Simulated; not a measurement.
# The antisite Si_C in SiC (F-43m) at charge −2, part 2 of 2

Wanted: the geometry of Si_C at charge −2 in SiC (F-43m), and the states that it brings. We take a cell of 54 host atoms with 1 C taken out and 1 Si put in.

Plane-wave PAW DFT, r2SCAN; relaxation and single points of a defect supercell at fixed charge in a uniform background.

So far: Starting point; Relaxing the atoms, r2SCAN.

### Step 3. Levels and charges at this geometry

Level of this step: plane-wave PAW DFT, r2SCAN; single point of a charged defect supercell on the structure relaxed with r2SCAN; PAW set soft_1.

This run also reports how far each state near the gap is spread.

qm2.point/input.yaml

```yaml
crystal:
  checkpoint: "../qm2.relax.run"
  host: checkpoint
total_charge: -2
basis:
  ecutwfc: 500
  xc_grid: 2
hamiltonian:
  xc: r2scan
  pseudopotentials: { kind: paw, paw: { folder: soft_1 } }
kpoints:
  mp_grid: { grid: [2, 2, 2], shift: [0.5, 0.5, 0.5] }
scf:
  occupations: { method: fixed }
  max_iter: 100
output:
  forces: true
  eigenvalues: true
  charged_corrections:
    epsilon: 7.06
    static_epsilon: 10.43
    defect_position: [0.416667, 0.416667, 0.416667]
  eigenstates: { localisation: true }
  populations: true
  band_densities: [{ bands: [v1, v1] }, { bands: [c1, c1] }]
  write_density: true
  write_potential: true
  volumetric_format: npy
  elf: true
checkpoint:
  read: "../qm2.relax.run"
  write: "../qm2.point.run"
  compress: false
  write_wavefunctions: false
  write_every: 100000
```

On the command line:

```bash
$ dft run input.yaml --threads 4 --pin off --max-ram 7536MiB --backend cpu --events-out ev --progress --plain --runs-dir out
```

Numbers of over 12 decimals in the logs are rounded to 6 here.

The log of the run:

```text
[...]
Warning: at least one further symmetry operation maps every atom of the structure, as the run holds it, onto an atom to within 4.96e-5 (fractional), and is not used: no operation is sought that the atoms, as the run holds them, miss by more than 2.00e-5, [...]
crystal.checkpoint: the structure is that of <dir>, a `relax` run, at its step 7: its result, under r2scan at a charge of -2 e; 54 atoms read, 0 with a starting moment; crystal.structure_sha256 for this input is
[...]
Crystal: 54 atoms, lattice volume = 558.142 Å³
Basis set: ecut = 500 eV, 14163 PW (Γ), exchange–correlation on 144×144×144 points (8 copies of the dense FFT grid, shifted against one another)
Bands: 163, of which v1, the nominal top of the filled ones, is band 109 counted from 1 (108 counted from 0)
Symmetry: 1 space group operations
[...]
k-points: 4 of 8 (time reversal used)
[...]
SCF iter   1: F=—  HF=-24424.994210 eV  |F-HF|=—  |Δ(HF+E_count)|=         —  Δρ=1.41e-6  dr2=1.15e-8  dr2_τ=2.89e-10  ethr=1.67e-11  ⟨swp⟩=3.0  Hψ=1527  notcnv=0
[...]
SCF iter   2: F=-24424.994210 eV  HF=-24424.994210 eV  |F-HF|=3.58e-9  |Δ(HF+E_count)|=   5.24e-9  Δρ=9.21e-7  dr2=4.79e-9  dr2_τ=4.32e-11  ethr=5.29e-12  ⟨swp⟩=7.2  Hψ=3180  notcnv=0
SCF 1 converged in 2 iterations: F = -24424.994210 eV  dr2 = 4.79e-9
[...]
SCF converged after 2 iterations
Free energy (F): -24424.994210 eV
[...]
Internal energy: -24424.994210 eV  (E = F + TS)
E sigma→0 (E₀):  -24424.994210 eV
Fermi energy:    12.083625 eV
[...]
--- Forces (eV/Å), atoms counted from 1 ---
  atom   1  Si    -0.00151815    -0.00158261    -0.00237838
  atom   2  C      0.00042997     0.00025416     0.00031388
  [... 23 atoms left out ...]
  atom  26  C      0.00074462    -0.00126111    -0.00182739
  atom  27  Si     0.00094869     0.00467034     0.00474339
  atom  28  Si    -0.00611397    -0.00617630    -0.00425850
  atom  29  Si    -0.00406753    -0.00457098     0.00118601
  [... 2 atoms left out ...]
  atom  32  C      0.00099575    -0.00137449     0.00013648
  atom  33  Si    -0.00039400     0.00068791    -0.00058229
  [... 6 atoms left out ...]
  atom  40  C     -0.00003640    -0.00083755     0.00078460
  [... 3 atoms left out ...]
  atom  44  C     -0.00080370    -0.00251495    -0.00072718
  atom  45  Si     0.00009059     0.00381812    -0.00143029
  atom  46  C     -0.00033005    -0.00042641    -0.00010437
  [... 8 atoms left out ...]
  max |Σ_I F_I| component: 2.13e-3 eV/Å
--- Charged-cell corrections in eV (Makov–Payne, q = -2.000 e, ε = 7.060 of the electrons, 10.430 with the ions) ---
[...]
E_corr1          = +1.430985  (monopole, q²α_M/2εL)
  F Makov-Payne    = n/a  (the rows are of the electrons' constant alone; dft place-levels tells what screens the charge)
[...]
--- Band table (eV) ---
[...]
[... further k-points left out ...]
--- Löwdin populations: 54 sites ---
  site symbol       q [e]
     0     Si      2.9891
     1      C      5.0052
  [... 23 atoms left out ...]
    25      C      4.9974
    26     Si      3.2140
    27     Si      4.2301
    28     Si      3.2099
  [... 2 atoms left out ...]
    31      C      4.9934
    32     Si      3.2099
  [... 6 atoms left out ...]
    39      C      4.9934
  [... 3 atoms left out ...]
    43      C      4.9934
    44     Si      3.2099
    45      C      4.9972
  [... 8 atoms left out ...]
  spilling = 0.011566 (of n_electrons = 218.000000)
--- Band densities, each state counted as filled ---
  window                                       electrons  max residual (eV)  cut levels
  bands: [v1, v1]                               2.000000             3.0e-9           0
  bands: [c1, c1]                               2.000000             6.4e-5           1
```

It took 25 s on 4 threads of Arm Neoverse V1, shared host; peak memory 2.3 GiB; 98 s of CPU time.

From eigenstates.tsv, first k-point; energies on the run's zero. The participation number counts the atoms that a state is spread over, of 54; bands count from 0.

| spin | band | energy (eV) | occupation | participation | largest share on | share |
| --- | --- | --- | --- | --- | --- | --- |
| both | 103 | 9.094 | 2.00 | 31.4 | C52 | 0.05 |
| both | 104 | 9.094 | 2.00 | 31.4 | C6 | 0.05 |
| both | 105 | 9.607 | 2.00 | 10.1 | Si28 | 0.23 |
| both | 106 | 10.105 | 2.00 | 10.9 | Si28 | 0.21 |
| both | 107 | 10.106 | 2.00 | 10.9 | Si28 | 0.21 |
| both | 108 | 12.084 | 2.00 | 47.6 | Si27 | 0.05 |
| both | 109 | 12.246 | 0.00 | 49.5 | Si19 | 0.03 |
| both | 110 | 12.246 | 0.00 | 49.5 | Si3 | 0.03 |
| both | 111 | 12.933 | 0.00 | 46.6 | Si27 | 0.04 |
| both | 112 | 13.003 | 0.00 | 48.8 | Si28 | 0.04 |
| both | 113 | 13.004 | 0.00 | 48.8 | Si28 | 0.04 |

Under r2SCAN at the first k-point of a 2×2×2 shifted mesh, the highest filled state is spread over 48 of 54 atoms, and the lowest empty one, 0.16 eV above it, is spread over 49 of 54 atoms.

Löwdin populations of the atoms near the centre, and their excess over far atoms of the same element, which can also hold differences between inequivalent host sites (the log counts sites from 0):

| atom | distance from the centre (Å) | electrons | excess |
| --- | --- | --- | --- |
| Si28 | 0.01 | 4.230 | 1.248 |
| Si45 | 2.12 | 3.210 | 0.228 |
| Si33 | 2.13 | 3.210 | 0.228 |
| Si29 | 2.13 | 3.210 | 0.228 |
| Si27 | 2.15 | 3.214 | 0.232 |
| C44 | 3.12 | 4.993 | -0.002 |
| C40 | 3.13 | 4.993 | -0.002 |
| C32 | 3.13 | 4.993 | -0.002 |

Smooth density of the highest filled band in the ac plane at fractional y = 0.417, through the centre, with atoms of C and Si within 0.45 Å of it.

Ten steps, logarithmic in the rise over the least value, from '0' (0.03 × 1e-2 Å⁻³) to '9' (1.19 × 1e-2 Å⁻³), each cell a mean:
```
87535778764445688864323578
76424677753014577764322357
55434555554213456543443334
56544553467643345556554322
57764442578864234678864323
67886333589875323688875333
56898655689876554478875455
65677666667765678656765577
86445666653444689863455688
86433455653124578863235678
75433345676544556664234567
66543235677765444565433345
67875235777887423677753114
68998436776787622688875104
67999646888677743689886444
66777666788777765677765566
64334567777766666664434677
75345566665444456663334678
76446665665312345664345567
77645654588642335776445456
78864553589964334788743324
78886432489985333578864345
78888654468876566567775567
87777777666666688755655688
```
Columns run along a (9.2 Å), rows up along c (9.2 Å). Atoms in or near the plane, at fractional coordinates: C at (0.08, 0.08), C at (0.08, 0.42), C at (0.08, 0.76), C at (0.42, 0.08), Si at (0.42, 0.42), C at (0.42, 0.76), C at (0.75, 0.08), C at (0.75, 0.42), C at (0.75, 0.75).

Smooth density of the lowest empty band in the ac plane at fractional y = 0.417, through the centre, with atoms of C and Si within 0.45 Å of it.

Ten steps, logarithmic in the rise over the least value, from '0' (0.05 × 1e-2 Å⁻³) to '9' (1.37 × 1e-2 Å⁻³), each cell a mean:
```
97643467765565578866654579
87642235664333235665554357
66544434565322101334555435
66534544677532323555455545
77753454689753444787655556
78886454689764555688864556
67898655579875566568874466
76777567667875578656774467
87554346766654468865553368
87653125776544346776432047
66544345776554433565432135
76433346777654444455432235
88764246776555545676642236
89997546775456655788875345
78999766787667766689987555
66788777788777777667887666
76544567777776667765555567
76654346765555445665444346
66556544676434312565454335
67545653688633433676444423
78753554589852444788633433
79885565589863565689864555
89987666678986677678876677
88777677667887678767776789
```
Columns run along a (9.2 Å), rows up along c (9.2 Å). Atoms in or near the plane, at fractional coordinates: C at (0.08, 0.08), C at (0.08, 0.42), C at (0.08, 0.76), C at (0.42, 0.08), Si at (0.42, 0.42), C at (0.42, 0.76), C at (0.75, 0.08), C at (0.75, 0.42), C at (0.75, 0.75).

Electrostatic potential energy in the ac plane at fractional y = 0.417, through the centre, with atoms of C and Si within 0.45 Å of it. With pseudopotentials it is smooth inside the atoms' cores, unlike the true potential.

Values in eV, 13 rows by 16 columns, each cell a mean:
```
-13   6  10   7 -10 -17   2   9   9  -3 -19  -6   8  10   4 -16
  0   6  11  12   8   2   4  11  13  10   4   2   9  12  12   6
-21 -27   3   9   9  -5 -31  -9  10  11   5 -26 -17   9  11   9
 -7 -33 -14   2  -7  -2 -24 -29   2  -1  -1 -16 -36  -6   1  -2
-10   5   7   7  -8  -8   6   7   7  -9 -20  -4   4   7  -1 -20
 -4   7  12  12   8   4   7  12  12   8  -3  -1   9  12  10   1
-11  -8  10  12   8 -11 -15  -2  11  12   7 -12  -4  11  12   9
-18 -42 -11   9   8  -9  -8 -15  -1   9   6 -23 -41  -5   6   5
 -5  -5  -2   2  -8   0  -6 -15  -2   2  -8  -2  -7   0  -2 -17
-10   6  11   7  -6  -7   7  10  10   8  -5  -8   6  11   7  -8
 -1   3  11  12   9   3   2  11  13  12   8   0   6  11  12   9
-19 -38  -6   9   8  -5 -37 -17   8   9   6 -28 -31   3   9   8
 -3 -20 -13   2 -10  -5 -16 -24   1  -7  -8  -7 -26  -7  -2 -11
```
Columns run along a (9.2 Å; values clipped at the 3rd and 97th percentile), rows up along c (9.2 Å). Atoms in or near the plane, at fractional coordinates: C at (0.08, 0.08), C at (0.08, 0.42), C at (0.08, 0.76), C at (0.42, 0.08), Si at (0.42, 0.42), C at (0.42, 0.76), C at (0.75, 0.08), C at (0.75, 0.42), C at (0.75, 0.75).

From the caveats of place-levels on the r2SCAN run of this state at a 2×2×2 shifted mesh, each cut to its opening words:

- charge −2: it parts from the run at its places by a charge that spreads by about 3 Å along one vector (1.3 Å or more is wide), by its potential at epsilon 7.06, taken for [...]
- charge −2: a band-filling correction moves a carrier to the host's band edge, which changes its energy by -1.649 eV
- charge −2: its alignment with the host at atomic sites is doubtful: the mean over the far sites moves by +0.0983 eV from their farther parts to their nearer, more than [...]

### Step 4. Results

| Quantity | Value |
| --- | --- |
| charge | −2 |
| total moment | none, the run has no spin polarisation |
| energy gained in the first finished relaxation of this state as set up | 5.66 eV, from the randomly displaced start |
| largest displacement from the ideal sites | 0.26 Å |
| neighbours of Si28 | Si 2.13, Si 2.13, Si 2.13, Si 2.14, C 3.12, C 3.12, C 3.12, C 3.13, C 3.13, C 3.13, C 3.13, C 3.13, C 3.13, C 3.14 Å |
| move of Si28 off its site | 0.01 Å |
| highest filled state at the first k-point | spread over 48 of 54 atoms |
| lowest empty state at the first k-point | 0.16 eV above it, spread over 49 of 54 atoms |

In words: At charge −2 the cell relaxes by 5.66 eV from its start (a figure that depends in part on that start) in its first finished relaxation; after the last one (r2SCAN) atoms stand up to 0.26 Å from the ideal sites; at the first k-point the highest filled state is spread over 48 of 54 atoms and the lowest empty one lies 0.16 eV above it. place-levels (r2SCAN) holds charge −2 at 0 μB (lowest) and 2 μB (0.81 eV over the lowest), and puts (−1/−2) at 1.75 eV (with band filling) (no change of the lowest state) above the valence top, with a gap of 1.71 eV. The energy fell by 5.662 eV from the randomly displaced start; against the sites as typed, Si27 ends farthest off, by 0.26 Å, once the mean shift is taken out. Against a neutral run at the same places, place-levels reads the difference in charge as wide (3.01 Å where it is widest against the cell, wide from 1.31 Å); the carrier so read can be that of either run. Under r2SCAN at a 2×2×2 shifted mesh, the place-levels run that reads this state adds a band-filling term of -1.65 eV, which it does where it finds carriers beyond a band edge of the host. Keep in mind: r2SCAN makes the gap too small and tends to spread out bound carriers.

[Logs are printed without paths, hosts, clocks, repeated set-up lines and the standing remarks that a program may print on its own settings, such as how far it seeks lower states.]

[Hosts, paths, dates, database ids (printed as entryN), source tags and the programs' standing remarks are cut or masked in the printed files.]

[A defect's name tells the site on which it was built; relaxed atoms can leave that site.]

[For some hosts the program warned that the k-mesh of the response run may be too coarse for force constants and the static dielectric constant; such warnings are not shown here.]
